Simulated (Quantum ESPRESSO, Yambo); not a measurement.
# AlP (F-43m): G0W0 with Yambo, start to end, part 2 of 3

Wanted: ground state, empty states, screening and self-energy for AlP (F-43m).

Quantum ESPRESSO 7.5 and Yambo 5.3.0; PBE and many-body steps on it, plane waves. Known limits of the many-body steps: not at the basis limit; coarse k mesh.

So far. Step 2 (Ground state): The gap is indirect, with the least direct gap 1.64 eV higher. Step 3 (Bands along the symmetry lines): The gap is 1.587 eV, as in the run before at this level.

## Step 4: Empty states on the mesh, 4×4×4 mesh, 174 bands

Level of this step: DFT, PBE, plane waves, norm-conserving pseudopotentials (Quantum ESPRESSO).

The sums over transitions need many empty states on a uniform mesh; this step solves for them.

File pw.in:

```
&control
  calculation = 'nscf'
  prefix = 'x'
  outdir = 'o'
  pseudo_dir = 'pseudo'
/
&system
  ibrav = 0
  nat = 2
  ntyp = 2
  ecutwfc = 36.0
  nbnd = 174
  force_symmorphic = .true.
/
&electrons
  conv_thr = 1e-9
  electron_maxstep = 80
  diago_full_acc = .true.
  diago_thr_init = 5e-6
/
ATOMIC_SPECIES
  Al 26.982 Al.upf
  P 30.974 P.upf
CELL_PARAMETERS angstrom
  -0.0000000000 2.7364837130 2.7364837130
  2.7364837130 -0.0000000000 2.7364837130
  2.7364837130 2.7364837130 -0.0000000000
ATOMIC_POSITIONS crystal
  Al 0.0000000000 0.0000000000 0.0000000000
  P 0.7500000000 0.7500000000 0.7500000000
K_POINTS automatic
  4 4 4 0 0 0
```

Run with:

```console
$ OMP_NUM_THREADS=1 mpirun -n 4 pw.x -nk 4 -in pw.in > pw.out
```

Log:

```text
[banner, memory and clock lines left out]
Program PWSCF v.7.5 starts

     Atomic positions and unit cell read from directory:
     o/x.save/

     Message from routine setup:
     using ibrav=0 with symmetry is DISCOURAGED, use correct ibrav instead

     G-vector sticks info

     bravais-lattice index     =            0
     lattice parameter (alat)  =       7.3132  a.u.
     unit-cell volume          =     276.5701 (a.u.)^3
     number of atoms/cell      =            2
     number of atomic types    =            2
     number of electrons       =         8.00
     number of Kohn-Sham states=          174
     kinetic-energy cutoff     =      36.0000  Ry
     charge density cutoff     =     144.0000  Ry
     Exchange-correlation= PBE
                           (   1   4   3   4   0   0   0)

     celldm(1)=   7.313188  celldm(2)=   0.000000  celldm(3)=   0.000000
     celldm(4)=   0.000000  celldm(5)=   0.000000  celldm(6)=   0.000000

     crystal axes: (cart. coord. in units of alat)
               a(1) = (  -0.000000   0.707107   0.707107 )
               a(2) = (   0.707107  -0.000000   0.707107 )
               a(3) = (   0.707107   0.707107  -0.000000 )

     reciprocal axes: (cart. coord. in units 2 pi/alat)
               b(1) = ( -0.707107  0.707107  0.707107 )
               b(2) = (  0.707107 -0.707107  0.707107 )
               b(3) = (  0.707107  0.707107 -0.707107 )
     Pseudo is Norm-conserving + core correction, Zval =  3.0
     Generated using ONCVPSP code by D. R. Hamann
     Using radial grid of 1876 points,  6 beta functions with:
     Pseudo is Norm-conserving + core correction, Zval =  5.0
     Generated using ONCVPSP code by D. R. Hamann
     Using radial grid of 1298 points,  6 beta functions with:
     Al                3.00    26.98200     Al( 1.00)
     P                 5.00    30.97400     P ( 1.00)

     24 Sym. Ops. (no inversion) found

   Cartesian axes

     site n.     atom                  positions (alat units)
         1        Al     tau(   1) = (   0.0000000   0.0000000   0.0000000  )
         2        P      tau(   2) = (   1.0606602   1.0606602   1.0606602  )

     number of k points=     8
                       cart. coord. in units 2pi/alat
        k(    1) = (   0.0000000   0.0000000   0.0000000), wk =   0.0312500
        k(    2) = (   0.1767767   0.1767767  -0.1767767), wk =   0.2500000
        k(    3) = (  -0.3535534  -0.3535534   0.3535534), wk =   0.1250000
[...]
k(    7) = (  -0.7071068   0.0000000   0.0000000), wk =   0.0937500
        k(    8) = (  -0.7071068   0.3535534   0.0000000), wk =   0.1875000

     Dense  grid:     7991 G-vectors     FFT dimensions: (  27,  27,  27)

     The potential is recalculated from file :
     o/x.save/charge-density

     Starting wfcs are    8 randomized atomic wfcs +  166 random wfcs

     Band Structure Calculation

     End of band structure calculation

          k = 0.0000 0.0000 0.0000 (   965 PWs)   bands (ev):

    -6.5001   4.9687   4.9687   4.9687   8.1917   9.5167   9.5167   9.5167
    13.7753  13.7753  15.2139  17.2057  17.2057  17.2057  21.1557  28.6538
    28.6538  28.6538  29.8577  29.8577  31.1334  31.1334  31.1334  35.1093
[...]
[... 10 further rows ...]
[...]
139.8251 142.6489 142.6489 142.6489 145.1895 145.1895

          k = 0.1768 0.1768-0.1768 (   989 PWs)   bands (ev):

[...]
[... 10 further rows ...]
[...]
143.3707 143.7761 144.1439 144.9480 144.9480 146.0154

          k =-0.3536-0.3536 0.3536 (  1008 PWs)   bands (ev):

[...]
76.4817  76.7706  77.0773  77.0773  78.9532  78.9532  81.4360  81.4360
     [... 10 further rows ...]
   134.3458 134.3458 137.3920 137.8578 137.9380 137.9380 138.6722 140.9998
   141.9275 141.9275 142.5714 145.1536 145.1536 145.5009

          k = 0.3536 0.0000 0.0000 (   998 PWs)   bands (ev):

     [... further k-points ...]

     highest occupied, lowest unoccupied level (ev):     4.9687    6.5562

     XML data file, pseudopotentials, collected wavefunctions
```

The job ended after 4.7 s (4 MPI ranks of Arm Neoverse V1, shared host; peak memory 0.24 GiB; 18 s of CPU time).

Numbers from this step:

| Property | Result |
| --- | --- |
| gap | 1.588 eV |
| k of the valence top | 0, 0, 0 |
| k of the conduction bottom | 0, -0.5, -0.5 |
| least direct gap | 3.223 eV |
| k points computed | 8 |
| lowest point of the top converged band, above the valence top | 137.8456 eV |

On this mesh the gap is 1.588 eV.

## Step 5: Conversion and set-up

This step: Yambo 5.3.0; conversion and set-up on PBE, plane waves, norm-conserving pseudopotentials.

The states are converted to the many-body program's format and the q mesh is built.

Run with:

```console
$ (cd o/x.save; p2y > p2y.log; mv SAVE ../..); yambo > setup.log
```

Log:

```text
 Yambo, version 5.3.0

 [02] CORE Variables Setup
 =========================

  [02.01] Unit cells
  ==================

  Cell kind             :  FCC
  Atoms in the cell     :  Al  P
  number of Al atoms    :  1
  number of P  atoms    :  1

  List of atomic masses
  Mass of Al    :  26.98200
  Mass of P     :  30.97400

  List of atomic coordinates    : [cc]
  Al1       :  0.000000  0.000000  0.000000  order 1
  P1       :  7.756807  7.756807  7.756807  order 2

  Alat factors          :  5.171205  5.171205  5.171205 [a.u.]
  Direct lattice volume :  276.5701 [a.u.]
  Direct lattice vectors:  A[ 1 ]  A[ 2 ]  A[ 3 ]
   A[ 1 ]: -0.000000  1.000000  1.000000  [iru]
  -0.000000  5.171205  5.171205  [cc]
   A[ 2 ]:  1.000000 -0.000000  1.000000  [iru]
   5.171205 -0.000000  5.171205  [cc]
   A[ 3 ]:  1.000000  1.000000 -0.000000  [iru]
   5.171205  5.171205 -0.000000  [cc]

  Recip. lattice volume :  0.896880 [a.u.]
  Recip. lattice vectors:  B[ 1 ]  B[ 2 ]  B[ 3 ]
   B[ 1 ]: -0.500000  0.500000  0.500000  [iku]
  -0.607517  0.607517  0.607517  [cc]
   B[ 2 ]:  0.500000 -0.500000  0.500000  [iku]
   0.607517 -0.607517  0.607517  [cc]
   B[ 3 ]:  0.500000  0.500000 -0.500000  [iku]
   0.607517  0.607517 -0.607517  [cc]

  [02.02] Symmetries
  ==================

  Inversion symmetry    : yes
  Spatial inversion     : no
  Inversion index       :  25
  K-space Time-reversal : yes
  Magnetic symmetries   : no
  Time-reversal derived K-space symmetries:   25   48
  Group table correct   : yes
  Symmetries units      :  [cc]

   [S  1]:   1.0000      0.30801E-16  0.30801E-16  0.30801E-16   1.0000     -0.30801E-16 -0.30801E-16 -0.30801E-16   1.0000
   [S  2]:  -1.0000     -0.30801E-16  0.30801E-16 -0.30801E-16  -1.0000     -0.30801E-16  0.30801E-16  0.30801E-16   1.0000
   [S  3]:  -1.0000      0.30801E-16 -0.30801E-16 -0.30801E-16   1.0000      0.30801E-16  0.30801E-16 -0.30801E-16  -1.0000
[...]
[S  9]:  0.30801E-16   1.0000      0.30801E-16 -0.30801E-16  0.30801E-16   1.0000       1.0000     -0.30801E-16 -0.30801E-16
   [S 10]:  0.30801E-16  -1.0000     -0.30801E-16 -0.30801E-16 -0.30801E-16  -1.0000       1.0000      0.30801E-16  0.30801E-16
     [... 36 further rows ...]
   [S*47]:   1.0000      0.30801E-16 -0.30801E-16  0.30801E-16 -0.30801E-16  -1.0000     -0.30801E-16   1.0000      0.30801E-16
   [S*48]:   1.0000     -0.30801E-16  0.30801E-16  0.30801E-16  0.30801E-16   1.0000     -0.30801E-16  -1.0000     -0.30801E-16

  [02.03] Reciprocal space
  ========================

  nG shells         :  132
  nG charge         :   7991
  nG WFs            :  1387
  nC WFs            :  1036
  G-vecs. in first 13 shells:  [ Number ]
     1    9   15   27   51   59   65   89  113
   137  169  181  229
  ...
  Shell energy in first 13 shells:  [ mHa ]
[...]
K lattice UC volume  :  0.014014 [a.u.]

  IBZ K-points                                      :   8
  BZ  K-points                                      :   64

  K/Q-points units:
  rlu = crystal or reduced units; cc = cartesian coordinates; iku = interal k-units

  K [1]          [rlu]:  0.000000  0.000000  0.000000
         WF components:   965
  K [2]          [rlu]: -0.42626E-17 -0.42626E-17  0.25000
         WF components:   989
  K [3]          [rlu]:  0.85251E-17  0.85251E-17 -0.50000
         WF components:  1008
  K [4]          [rlu]:  0.21011E-17  0.25000      0.25000
         WF components:   998
  K [5]          [rlu]:  0.16841E-16  0.25000     -0.50000
         WF components:  1012
  [... 2 further k-points ...]
  K [8]          [rlu]:  0.250000 -0.500000 -0.250000
         WF components:  1036

  [02.05] Energies & Occupations
  ==============================

  [X] === General ===
  [X] Electronic Temperature                        :  0.000000  0.000000 [eV K]
  [X] Bosonic    Temperature                        :  0.000000  0.000000 [eV K]
  [X] Finite Temperature mode                       : no
  [X] El. density                                   :  0.19520E+24 [cm-3]
  [X] Fermi Level                                   :  4.968675 [eV]

  [X] === Gaps and Widths ===
  [X] Conduction Band Min                           :  1.587504 [eV]
  [X] Valence Band Max                              :  0.000000 [eV]
  [X] Filled Bands                                  :   4
  [X] Empty Bands                                   :    5  174
  [X] Direct Gap                                    :  3.223039 [eV]
  [X] Direct Gap localized at k                     :  1
  [X] Indirect Gap                                  :  1.587504 [eV]
  [X] Indirect Gap between kpts                     :   1   7
  [X] Last valence band width                       :  2.793078 [eV]
  [X] 1st conduction band width                     :  2.732310 [eV]

  E @ K [1]:  [eV]
   -11.469     -0.79212E-11 -0.44923E-11   0.0000       3.2230       4.5480       4.5480       4.5480
  occ @ K [1]
   2.000000  2.000000  2.000000  2.000000  0.000000  0.000000  0.000000  0.000000
  E @ K [2]:  [eV]
  -10.81724  -3.16364  -0.44034  -0.44034   3.29066   5.13462   5.13462   6.87767
  occ @ K [2]
[...]
E @ K [3]:  [eV]
[...]
occ @ K [3]
[...]
E @ K [4]:  [eV]
[...]
occ @ K [4]
[...]
E @ K [5]:  [eV]
[...]
occ @ K [5]
[...]
[... 2 further k-points ...]
  E @ K [8]:  [eV]
  -9.104891 -4.900861 -3.146782 -2.793078  4.319813  5.897974  6.141729  6.345667
  occ @ K [8]
   2.000000  2.000000  2.000000  2.000000  0.000000  0.000000  0.000000  0.000000

 [03] Transferred momenta grid and indexing
 ==========================================

 IBZ Q-points                                      :   8
 BZ  Q-points                                      :   64

 K/Q-points units:
 rlu = crystal or reduced units; cc = cartesian coordinates; iku = interal k-units

 Q [1]          [rlu]:  0.000000  0.000000  0.000000
 Q [2]          [rlu]: -0.18140E-16 -0.18140E-16  0.25000
 Q [3]          [rlu]:  0.36281E-16  0.36281E-16 -0.50000
[...]
Q [7]          [rlu]: -0.49889E-16 -0.50000     -0.50000
 Q [8]          [rlu]:  0.250000 -0.500000 -0.250000

  [03.01] X indexes
  =================

   [03.01.01] Sigma indexes
   ========================

 [06] Game Over & Game summary
```

[end of part 2 of 3]

[Paths, hosts, dates, memory and timing lines, banners, echoed tables and standing remarks are left out of the program output.]

[Logs are printed without paths, hosts, clocks, repeated set-up lines and the standing remarks that a program may print on its own settings, such as how far it seeks lower states.]

[Runs of the session that timed out or met a known fault of the program may be left out.]

[Hosts, paths, dates, database ids (printed as entryN), source tags and the programs' standing remarks are cut or masked in the printed files.]
